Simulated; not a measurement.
**H4C2SeSO2 (Pc): band gap by G0W0 on PBE**

Aim: the quasiparticle gap of H4C2SeSO2 (Pc), starting from PBE.

Main program and level: unnamed code; PBE, then G0W0 on it, plane waves, PAW.

### Step 1. The starting structure

Symmetry: Pc, No. 7, monoclinic system. The conventional cell has a = 5.620 Å, b = 5.429 Å, c = 8.799 Å, α = 90.00°, β = 117.82°, γ = 90.00°. Nearest to H lie 1 C at 0.99 Å. Nearest to C lie 2 H at 0.99 Å and 1 S at 1.79 Å and 1 Se at 1.96 Å. Nearest to C lie 2 H at 0.99 Å and 1 S at 1.78 Å and 1 Se at 1.98 Å. Farther neighbours and most contacts between anions are not listed.

The start is a cell from the Crystallography Open Database.

### Step 2. Relaxing the structure

The structure is relaxed first.

This step: DFT, PBE, plane waves, PAW; PAW set soft_1.

input.yaml

```yaml
crystal:
  lattice:
    - [5.6201, 0.0, 0.0]
    - [0.0, 5.429, 0.0]
    - [-4.1064155037, 0.0, 7.782155437]
  atoms:
    - { symbol: H, position: [0.9827, 0.7344, 0.4537] }
    - { symbol: H, position: [0.9827, 0.2656, 0.9537] }
    - { symbol: H, position: [0.945, 0.5099, 0.3216] }
    - { symbol: H, position: [0.945, 0.4901, 0.8216] }
    - { symbol: H, position: [0.3382, 0.9266, 0.0142] }
    - { symbol: H, position: [0.3382, 0.0734, 0.5142] }
    - { symbol: H, position: [0.4555, 0.0969, 0.1863] }
    - { symbol: H, position: [0.4555, 0.9031, 0.6863] }
    - { symbol: C, position: [0.8704, 0.6677, 0.3369] }
    - { symbol: C, position: [0.8704, 0.3323, 0.8369] }
    - { symbol: C, position: [0.4752, 0.9396, 0.1363] }
    - { symbol: C, position: [0.4752, 0.0604, 0.6363] }
    - { symbol: Se, position: [0.48675, 0.64835, 0.27437] }
    - { symbol: Se, position: [0.48675, 0.35165, 0.77437] }
    - { symbol: S, position: [0.808, 0.8858, 0.1702] }
    - { symbol: S, position: [0.808, 0.1142, 0.6702] }
    - { symbol: O, position: [0.9789, 0.0991, 0.2318] }
    - { symbol: O, position: [0.9789, 0.9009, 0.7318] }
    - { symbol: O, position: [0.8019, 0.7622, 0.0238] }
    - { symbol: O, position: [0.8019, 0.2378, 0.5238] }
kpoints:
  mp_grid: { grid: [4, 4, 4] }
hamiltonian:
  xc: pbe
  pseudopotentials: { kind: paw, paw: { folder: soft_1 } }
scf:
  occupations: { method: fermi_dirac, width: 0.02 }
relax:
  f_tol: 0.02
  max_steps: 60
```

The run is started by

```bash
$ dft run input.yaml --threads 2 --pin off --max-ram 92160MiB --backend cuda --events-out ev --progress --plain --runs-dir out --devices 1 --max-vram 13GiB
```

Numbers of over 12 decimals in the logs are rounded to 6 here.

Output:

```text
GPUs: using 1 of 1 available (devices: 1).
Engine: dft, x86_64-unknown-linux-gnu
Pseudopotentials: kind: paw
Pseudopotential: H, paw, valence charge 1, recommended cutoff 420 eV (normal), soft_1/H.paw
Pseudopotential: C, paw, valence charge 4, recommended cutoff 420 eV (normal), soft_1/C.paw
Pseudopotential: Se, paw, valence charge 16, recommended cutoff 420 eV (normal), soft_1/Se.paw
Pseudopotential: S, paw, valence charge 6, recommended cutoff 420 eV (normal), soft_1/S.paw
Pseudopotential: O, paw, valence charge 6, recommended cutoff 420 eV (normal), soft_1/O.paw
Functional definition: PBE
  parameter kappa = 0.804
  parameter beta = 0.066725
  exchange = pbe_x(kappa = kappa, mu = beta*pi^2/3)
  correlation = pbe_c(beta = beta)
device memory: the entry about to start is reckoned to put 3.4 GiB on a device that reports 32.4 GiB free (of which the cap on the GPU budget leaves the run 13.0 GiB)
GPU FFT provider: cuFFT
GPU libraries: cuBLAS 13.8.2, cuFFT 12.4.0, cuSOLVER 12.3.4
Crystal: 20 atoms, lattice volume = 237.445 Å³
Basis set: ecut = 420 eV, 4629 PW (Γ), exchange–correlation on 80×80×120 points (8 copies of the dense FFT grid, shifted against one another)
Bands: 66, of which v1, the nominal top of the filled ones, is band 46 counted from 1 (45 counted from 0)
Symmetry: 2 space group operations
Space group: Pc (ITA 7), of the structure as read, at distance tolerance 6.2e-5 Å
k-points: 30 of 64 (time reversal used)
Non-local potential: H, projectors of the file, l = 0: 2, l = 1: 1
Non-local potential: C, projectors of the file, l = 0: 2, l = 1: 2, l = 2: 1
Non-local potential: Se, projectors of the file, l = 0: 2, l = 1: 2, l = 2: 3, l = 3: 1
Non-local potential: S, projectors of the file, l = 0: 2, l = 1: 2, l = 2: 1
Non-local potential: O, projectors of the file, l = 0: 2, l = 1: 2, l = 2: 1
PAW form: soft (Blöchl's): semilocal exchange-correlation on the pseudo side does not see the compensation charge
PAW one-centre angular grid: H, 110 points (default); XC on 64 Gauss nodes
PAW one-centre angular grid: C, 110 points (default); XC on 64 Gauss nodes
PAW one-centre angular grid: Se, 590 points (default); XC on 64 Gauss nodes
PAW one-centre angular grid: S, 110 points (default); XC on 64 Gauss nodes
PAW one-centre angular grid: O, 110 points (default); XC on 64 Gauss nodes
Initial density: superposition of atomic densities (chi_scale 0.1, normalization cell, long waves kept (reshape's long-wave potential 0.22 eV rms))
Initial wavefunctions: pseudopotential atomic-orbital guess
GPU buffer pool allocated for 96000 grid points (all kernels)
GPU transforms: local potential and band sums: pruned to the plane-wave sphere, on 40×40×60
Functional: x = pbe(κ = 0.804, μ = 0.219515), c = pbe(β = 0.066725)
SCF iter   1: F=—  HF=-16151.821401 eV  |F-HF|=—  |Δ(HF+E_count)|=         —  Δρ=1.30e-1  dr2=4.67e1  ethr=3.10e-3  ⟨swp⟩=6.8  Hψ=9440  notcnv=0  defer=47
preconditioner: auto → Resta (q_TF=auto, 2.329 Å⁻¹)  ε∞=2.8  [insulator: Δε(μ)=3.329 eV  Ē_g=15.261 eV  σ=0.020 eV  W_gap=1.00  n_scr=46 (ndim 8)  ℏωp=20.4 eV  f_vac=0.042  D(μ)=0.00/eV (n_scr^D=0)  ε∞_Penn≈2.8]
SCF iter   2: F=—  HF=-16138.194899 eV  |F-HF|=—  |Δ(HF+E_count)|=    1.36e1  Δρ=5.19e-2  dr2=4.76e0  ethr=3.10e-3  ⟨swp⟩=4.3  Hψ=4316  notcnv=0  defer=480
SCF iter   3: F=—  HF=-16136.768171 eV  |F-HF|=—  |Δ(HF+E_count)|=    1.43e0  Δρ=1.84e-2  dr2=6.42e-1  ethr=3.10e-3  ⟨swp⟩=3.1  Hψ=3100  notcnv=0  defer=480
SCF iter   4: F=—  HF=-16136.631154 eV  |F-HF|=—  |Δ(HF+E_count)|=   1.37e-1  Δρ=5.27e-3  dr2=5.84e-2  ethr=6.98e-4  ⟨swp⟩=3.0  Hψ=2933  notcnv=0  defer=480
SCF iter   5: F=—  HF=-16136.627114 eV  |F-HF|=—  |Δ(HF+E_count)|=   4.04e-3  Δρ=2.24e-3  dr2=8.26e-3  ethr=6.35e-5  ⟨swp⟩=2.0  Hψ=3780  notcnv=0  defer=480
SCF iter   6: F=—  HF=-16136.632721 eV  |F-HF|=—  |Δ(HF+E_count)|=   5.61e-3  Δρ=1.01e-3  dr2=2.07e-3  ethr=8.97e-6  ⟨swp⟩=2.0  Hψ=2700  notcnv=0  defer=480
SCF iter   7: F=—  HF=-16136.633085 eV  |F-HF|=—  |Δ(HF+E_count)|=   3.63e-4  Δρ=1.73e-4  dr2=8.00e-5  ethr=2.25e-6  ⟨swp⟩=2.0  Hψ=2975  notcnv=0  defer=480
SCF iter   8: F=—  HF=-16136.633207 eV  |F-HF|=—  |Δ(HF+E_count)|=   1.23e-4  Δρ=9.82e-5  dr2=1.93e-5  ethr=1.09e-8  ⟨swp⟩=5.9  Hψ=7075  notcnv=0
SCF iter   9: F=-16136.633216 eV  HF=-16136.633217 eV  |F-HF|=1.57e-6  |Δ(HF+E_count)|=   9.88e-6  Δρ=4.82e-5  dr2=4.83e-6  ethr=1.09e-8  ⟨swp⟩=5.3  Hψ=6606  notcnv=0
SCF 1 converged in 9 iterations: F = -16136.633216 eV  dr2 = 4.83e-6
  greatest PAW one-centre occupation: 1.000 electrons in one spin orbital (limit 2), on the Se atom at site 12 (counted from 0), in its partial waves of l = 2
relax step   1: F+E_penalty+E_count = -16136.63321580 eV  Δ(F+E_penalty+E_count) = +0.000e0 eV  max|allowed force component| = 4.439e0 eV/Å  Δτ_max = 0.0000 Å  (9 SCF iters, dr2 threshold 1.00e-5 eV, accepted)
[...]
relax step   2: F+E_penalty+E_count = -16138.29035495 eV  Δ(F+E_penalty+E_count) = -1.657e0 eV  max|allowed force component| = 1.063e0 eV/Å  Δτ_max = 0.0843 Å  (6 SCF iters, dr2 threshold 1.00e-4 eV, accepted)
[...]
relax step   3: F+E_penalty+E_count = -16138.44201874 eV  Δ(F+E_penalty+E_count) = -1.517e-1 eV  max|allowed force component| = 2.438e-1 eV/Å  Δτ_max = 0.0323 Å  (5 SCF iters, dr2 threshold 7.06e-5 eV, accepted)
[...]
relax step   4: F+E_penalty+E_count = -16138.44798431 eV  Δ(F+E_penalty+E_count) = -5.966e-3 eV  max|allowed force component| = 4.720e-2 eV/Å  Δτ_max = 0.0301 Å  (6 SCF iters, dr2 threshold 3.71e-6 eV, accepted)
[...]
relax step   5: F+E_penalty+E_count = -16138.44848512 eV  Δ(F+E_penalty+E_count) = -5.008e-4 eV  max|allowed force component| = 3.889e-2 eV/Å  Δτ_max = 0.0206 Å  (8 SCF iters, accepted)
[...]
relax step   6: F+E_penalty+E_count = -16138.44835858 eV  Δ(F+E_penalty+E_count) = +1.265e-4 eV  max|allowed force component| = 5.280e-2 eV/Å  Δτ_max = 0.0112 Å  (7 SCF iters, rejected (line search))
[...]
relax step   7: F+E_penalty+E_count = -16138.44878334 eV  Δ(F+E_penalty+E_count) = -2.982e-4 eV  max|allowed force component| = 4.368e-3 eV/Å  Δτ_max = 0.0055 Å  (6 SCF iters, accepted)
SCF converged after 6 iterations
Free energy (F): -16138.448783 eV
Harris-Foulkes:  -16138.448783 eV  (|F-HF|=1.84e-8)
Internal energy: -16138.448783 eV  (E = F + TS)
E sigma→0 (E₀):  -16138.448783 eV
Fermi energy:    4.404639 eV
--- Per-component energies (eV) ---
  E_band       = -1248.867986
  E_kinetic    = 1584.326317
  E_local      = -9794.802836  (includes V_loc(G=0)·N_el)
  E_nonlocal   = -334.301415
  E_hartree    = 4469.555216
  E_xc         = -894.359504
  E_vxc        = -1035.885594  (∫ρ·V_xc dr)
  E_paw        = -6533.550300  (= ΣΔE_a)
  E_vpaw       = -607.303942  (= ΣTr[D̂ρ^β])
  E_aug_tail   = -0.006007  (compensation charges beyond the density's cutoff)
  E_ewald      = -4635.310255
  E_smearing   = -0.000000  (= −TS)
  E_closure    = -0.000000  (closes the sum)
  Σ components = -16138.448783   (vs F -16138.448783, Δ=0.00e0)
--- Forces (eV/Å), atoms counted from 1 ---
  atom   1  H      0.00089274     0.00098428    -0.00101376
  atom   2  H      0.00089274    -0.00098428    -0.00101376
  atom   3  H      0.00015219     0.00118069    -0.00115826
  atom   4  H      0.00015219    -0.00118069    -0.00115826
  atom   5  H      0.00105554     0.00085471     0.00038790
  atom   6  H      0.00105554    -0.00085471     0.00038790
  atom   7  H      0.00179838    -0.00005063    -0.00036103
  atom   8  H      0.00179838     0.00005063    -0.00036103
  atom   9  C      0.00120527    -0.00014679     0.00211288
  atom  10  C      0.00120527     0.00014679     0.00211288
  atom  11  C     -0.00399840     0.00436776    -0.00128017
  atom  12  C     -0.00399840    -0.00436776    -0.00128017
  atom  13  Se    -0.00071990    -0.00049497     0.00101132
  atom  14  Se    -0.00071990     0.00049497     0.00101132
  atom  15  S     -0.00278916    -0.00146260     0.00014076
  atom  16  S     -0.00278916     0.00146260     0.00014076
  atom  17  O      0.00086269     0.00118727    -0.00090196
  atom  18  O      0.00086269    -0.00118727    -0.00090196
  atom  19  O      0.00156043     0.00332195     0.00109284
  atom  20  O      0.00156043    -0.00332195     0.00109284
  max |Σ_I F_I| component: 6.10e-5 eV/Å
--- Relaxed structure (7 steps of the walk, 6 accepted, 0 SCFs on fresh bases) ---
  F+E_penalty+E_count = -16138.44878334 eV   max|allowed force component| = 4.368e-3 eV/Å
  atoms:
    - { symbol: H, position: [0.990328, 0.747364, 0.466042] }
    - { symbol: H, position: [0.990328, 0.252636, 0.966042] }
    - { symbol: H, position: [0.952667, 0.494992, 0.318862] }
    - { symbol: H, position: [0.952667, 0.505008, 0.818862] }
    - { symbol: H, position: [0.324262, 0.925430, -0.000839099] }
    - { symbol: H, position: [0.324262, 0.074570, 0.499161] }
    - { symbol: H, position: [0.457878, 0.113320, 0.194129] }
    - { symbol: H, position: [0.457878, 0.886680, 0.694129] }
    - { symbol: C, position: [0.871963, 0.668602, 0.338062] }
    - { symbol: C, position: [0.871963, 0.331398, 0.838062] }
    - { symbol: C, position: [0.471363, 0.940103, 0.134932] }
    - { symbol: C, position: [0.471363, 0.059897, 0.634932] }
    - { symbol: Se, position: [0.484774, 0.646880, 0.274117] }
    - { symbol: Se, position: [0.484774, 0.353120, 0.774117] }
    - { symbol: S, position: [0.808009, 0.887124, 0.169841] }
    - { symbol: S, position: [0.808009, 0.112876, 0.669841] }
    - { symbol: O, position: [0.979480, 0.104931, 0.232230] }
    - { symbol: O, position: [0.979480, 0.895069, 0.732230] }
    - { symbol: O, position: [0.801827, 0.759901, 0.021793] }
    - { symbol: O, position: [0.801827, 0.240099, 0.521793] }
```

Elapsed: 18 s, on 1 × NVIDIA H100 80GB HBM3 (shared by 6 runs) with 2 threads of AMD EPYC 7R13 (Zen 3), shared host; peak memory 1 GiB; 28 s of CPU time.

Relaxation path:

| step | energy less that of the first step (eV) | largest force component (eV/Å) |
| --- | --- | --- |
| 1 | 0.0000 | 4.4389 |
| 2 | -1.6571 | 1.0626 |
| 3 | -1.8088 | 0.2438 |
| 4 | -1.8148 | 0.0472 |
| 5 | -1.8153 | 0.0389 |
| 6 | -1.8151 | 0.0528 |
| 7 | -1.8156 | 0.0044 |

Relaxation step 6 was tried and not accepted.

Forces are held to the 2 operations that the run works with; a distortion that breaks them can't arise in this run.

The atoms that moved most (Å):

| atom | dx | dy | dz | length |
| --- | --- | --- | --- | --- |
| H1 | -0.008 | 0.070 | 0.096 | 0.119 |
| H2 | -0.008 | -0.070 | 0.096 | 0.119 |
| H6 | -0.017 | 0.006 | -0.117 | 0.118 |
| H5 | -0.017 | -0.006 | -0.117 | 0.118 |
| H7 | -0.019 | 0.089 | 0.061 | 0.110 |
| H8 | -0.019 | -0.089 | 0.061 | 0.110 |
| H4 | 0.054 | 0.081 | -0.021 | 0.100 |
| H3 | 0.054 | -0.081 | -0.021 | 0.100 |

(Part 1 of 4 ends here.)

[Paths, hosts, dates, memory and timing lines, banners, echoed tables and standing remarks are left out of the program output.]

[Logs are printed without paths, hosts, clocks, repeated set-up lines and the standing remarks that a program may print on its own settings, such as how far it seeks lower states.]

[Runs of the session that timed out or met a known fault of the program may be left out.]

[Cells called generated may have been cut or substituted from an entry of the Crystallography Open Database or the Materials Project.]

[Hosts, paths, dates, database ids (printed as entryN), source tags and the programs' standing remarks are cut or masked in the printed files.]

[Where an RPA ε∞ is given, it is that of the G0W0 mesh and is not shown converged in it. Names of k-points follow the symmetry that the program found, which can be lower than the space group named. Band edges on a path are those of the sampled points; other points can move an edge, and change direct to indirect where valleys lie close.]

[Hybrid gaps are those of their k-mesh and are not shown converged in it.]
